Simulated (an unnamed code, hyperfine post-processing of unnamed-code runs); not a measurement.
# 31P NMR of paramagnetic Ni2P2O7, part 2 of 2

How far does Ni shift the 31P and 17O resonances of Ni2P2O7 at 320 K?

DFT, r2SCAN, plane-wave PAW, default files, collinear spin, scalar-relativistic.

So far: The starting structure; The ferromagnetic state.

### Step 2. The ferromagnetic state (continued)

Spin density in the ac plane of the conventional cell at fractional y = 0.000, with atoms of P and O within 0.2 Å of it.

Ten even steps from '_' (0.00 e/Å³) to '@' (0.15 e/Å³), each cell a mean:
```
..__________________________________
______________________::____________
____________________==%%::__________
__________________..++##::__________
______________________..____________
____________________________________
____________________________________
____________..--..__________________
__________..**@@--__________________
____________--==..__________________
____________..______________________
..__________________________________
```
Columns run along a (6.4 Å), rows up along c (4.5 Å), edges of the conventional cell, whose origin can differ from the input's. Atoms in or near the plane, at fractional coordinates: P at (0.22, 0.91), P at (0.78, 0.09), O at (0.38, 0.22), O at (0.62, 0.78), O at (0.00, 0.00).

### Step 3. Reversing single moments

Above the ordering point the moments are not free: their couplings set the Weiss constant, which scales every shift. Reversing one ion measures these couplings, and shows at once how much of each shift that ion sends.

Contents of input.yaml:

```yaml
crystal:
  lattice:
    - [3.2002953073, -4.1085750438, 0.0]
    - [3.2002953073, 4.1085750438, 0.0]
    - [-0.9767453867, 0.0, 4.3423615933]
  atoms:
    - { symbol: Ni, position: [0.686698902, 0.313301098, 0.5], spin: -1.7 }
    - { symbol: Ni, position: [0.313301098, 0.686698902, 0.5], spin: 1.7 }
    - { symbol: P, position: [0.2215943849, 0.2215943849, 0.9080225801] }
    - { symbol: P, position: [0.7784056151, 0.7784056151, 0.0919774199] }
    - { symbol: O, position: [0.075992257, 0.3857051255, 0.7230515344] }
    - { symbol: O, position: [0.6142948745, 0.924007743, 0.2769484656] }
    - { symbol: O, position: [0.924007743, 0.6142948745, 0.2769484656] }
    - { symbol: O, position: [0.3857051255, 0.075992257, 0.7230515344] }
    - { symbol: O, position: [0.380437051, 0.380437051, 0.2186251517] }
    - { symbol: O, position: [0.619562949, 0.619562949, 0.7813748483] }
    - { symbol: O, position: [0.0, 0.0, 0.0] }
magnetization:
  spin_polarized: true
kpoints:
  mp_grid: { grid: [5, 5, 5] }
scf:
  lower_state_search: "off"
  occupations: { method: fermi_dirac, width: 0.02 }
hamiltonian:
  xc: r2scan
output:
  efg:
    contact_densities: true
    quadrupole_moments_barn: { Ni: 0.162, O: -0.02558 }
  forces: false
```

On the command line:

```sh
dft run input.yaml --threads 4 --pin off --max-ram 8192MiB --backend cpu --events-out ev --progress --plain --runs-dir out
```

Numbers of over 12 decimals in the logs are rounded to 6 here.

What it wrote:

```text
[a pick of lines, long numbers rounded; other set-up, energy and force rows are left out]
[...]
atom   1  Ni V_zz =    +3.972955   η = 0.2178   by run symmetry: allowed   C_q = +15.5626 MHz
[...]
atom   2  Ni V_zz =    +3.972956   η = 0.2178   by run symmetry: allowed   C_q = +15.5626 MHz
[...]
atom   3  P  V_zz =    +6.510113   η = 0.0090   by run symmetry: allowed
[...]
atom   4  P  V_zz =    +6.510113   η = 0.0090   by run symmetry: allowed
[...]
atom   5  O  V_zz =    +9.101191   η = 0.8631   by run symmetry: allowed   C_q = -5.6293 MHz
[...]
atom   6  O  V_zz =    +9.101191   η = 0.8631   by run symmetry: allowed   C_q = -5.6293 MHz
[...]
atom   7  O  V_zz =    +9.101190   η = 0.8631   by run symmetry: allowed   C_q = -5.6293 MHz
[...]
atom   8  O  V_zz =    +9.101190   η = 0.8631   by run symmetry: allowed   C_q = -5.6293 MHz
[...]
atom   9  O  V_zz =    +9.705742   η = 0.7730   by run symmetry: allowed   C_q = -6.0032 MHz
[...]
atom  10  O  V_zz =    +9.705742   η = 0.7730   by run symmetry: allowed   C_q = -6.0032 MHz
[...]
atom  11  O  V_zz =   +15.381715   η = 0.0784   by run symmetry: allowed   C_q = -9.5139 MHz
[...]
```

Wall time 63 s (4 threads of Arm Neoverse V1, shared host); peak memory 0.95 GiB; 4.1 min of CPU time.

The parallel state has -17192.5565 eV at zero smearing. Each flip reverses one ion with all its periodic images. It gives an energy and, by half the change of the contact field, the share of that set of ions in each shift at 320 K (ppm; atoms of one site can get unlike shares):

```csv
atom reversed,energy (eV),change (meV),P,O(1),O(2),O(3)
Ni1,-17192.5662,-9.7,2300,10300 / 10500,13100,1270
```

In mean-field theory Θ = ΔE (S + 1) / (6 S k_B): Θ = -37 K. Couplings between an ion and its own images are missing, but in this cell they lie beyond the nearest magnetic neighbours. Θ = 0 is used for the shifts.

### Step 4. Cost against result

Spin transfer to the ligands hangs on how far the functional delocalises the open shell, so other levels show how much the fields depend on it.

Contact fields (T) with all moments parallel; times on 4 threads of Arm Neoverse V1, shared host. Each level takes the cutoff that its files ask for.

```csv
level,moment (μB),time,P,O(1),O(2),O(3)
r2SCAN,4.00,38 s,1.64,7.41,9.33,0.907
LDA +U Ni 4 eV,4.00,15 s,1.68,6.68,8.47,0.870
r2SCAN +U Ni 2.5 eV,4.00,38 s,1.54,6.50,8.28,0.792
```

### Step 5. From fields to shifts

The shift is δ = B · g μB (S + 1) / (3 k_B (T − Θ)) with g = 2; at 320 K and Θ = 0 K one tesla gives 2799 ppm. The anisotropy is a sum over point dipoles on the Ni ions, scaled alike; on atoms bound to Ni, spin in their own p shell adds an anisotropy that this leaves out.

```csv
site,nucleus,δ_iso (ppm),with the calculated Θ,reduced anisotropy (ppm),asymmetry
P,31P,4600,4120,-185,0.74
O(1),17O,20700,18600,-995,0.99
O(2),17O,26100,23400,-1160,0.46
O(3),17O,2540,2270,-187,0.16
```

The reduced anisotropy is δ_zz − δ_iso, with zz the principal value farthest from δ_iso. The Weiss constant adds its own doubt: exchange couplings from semilocal functionals can miss even their sign, and a Θ lower by 100 K would lower every shift by 24 %.

### Step 6. What came out

```
spin of Ni                                   : 1.00
Weiss constant, mean field (rough, not used) : -37 K
31P contact shift at 320 K, Θ = 0 K          : 4600 ppm
17O contact shift at 320 K, Θ = 0 K          : 20700, 26100, 2540 ppm
```

At 320 K the Ni moments shift 31P on P by 4600 ppm, 17O on O(1) by 20700 ppm, 17O on O(2) by 26100 ppm and 17O on O(3) by 2540 ppm, scaled with a pure Curie law. No measured Weiss constant is at hand, and the one from single flips is too rough to scale with, so the shifts are given for a pure Curie law; each 30 K of Θ would move them by about 9 %. The calculated Θ of -37 K would multiply them by 0.90. Over the levels shown that keep the moment, the field at P runs from 1.54 T (r2SCAN +U Ni 2.5 eV) to 1.68 T (LDA +U Ni 4 eV). 2 further runs of this session (trial settings, or flips that did not finish) are not shown. All this holds only well above the ordering temperature and the strongest exchange, neither of which is computed. The orbital (chemical) shift and the pseudocontact shift from g anisotropy are not included. g = 2 is used; Ni²⁺ has g near 2.2, which would raise the shifts by about a tenth. For anions bound to the magnetic ion the point-dipole anisotropy lacks the spin in their own p orbitals, and their lines are broad and relax fast. The dipole sum is for a spherical crystallite; bulk susceptibility, which broadens real lines, and quadrupolar couplings are left out.

[Logs are printed without paths, hosts, clocks, repeated set-up lines and the standing remarks that a program may print on its own settings, such as how far it seeks lower states.]

[Hosts, paths, dates, database ids (printed as entryN), source tags and the programs' standing remarks are cut or masked in the printed files.]
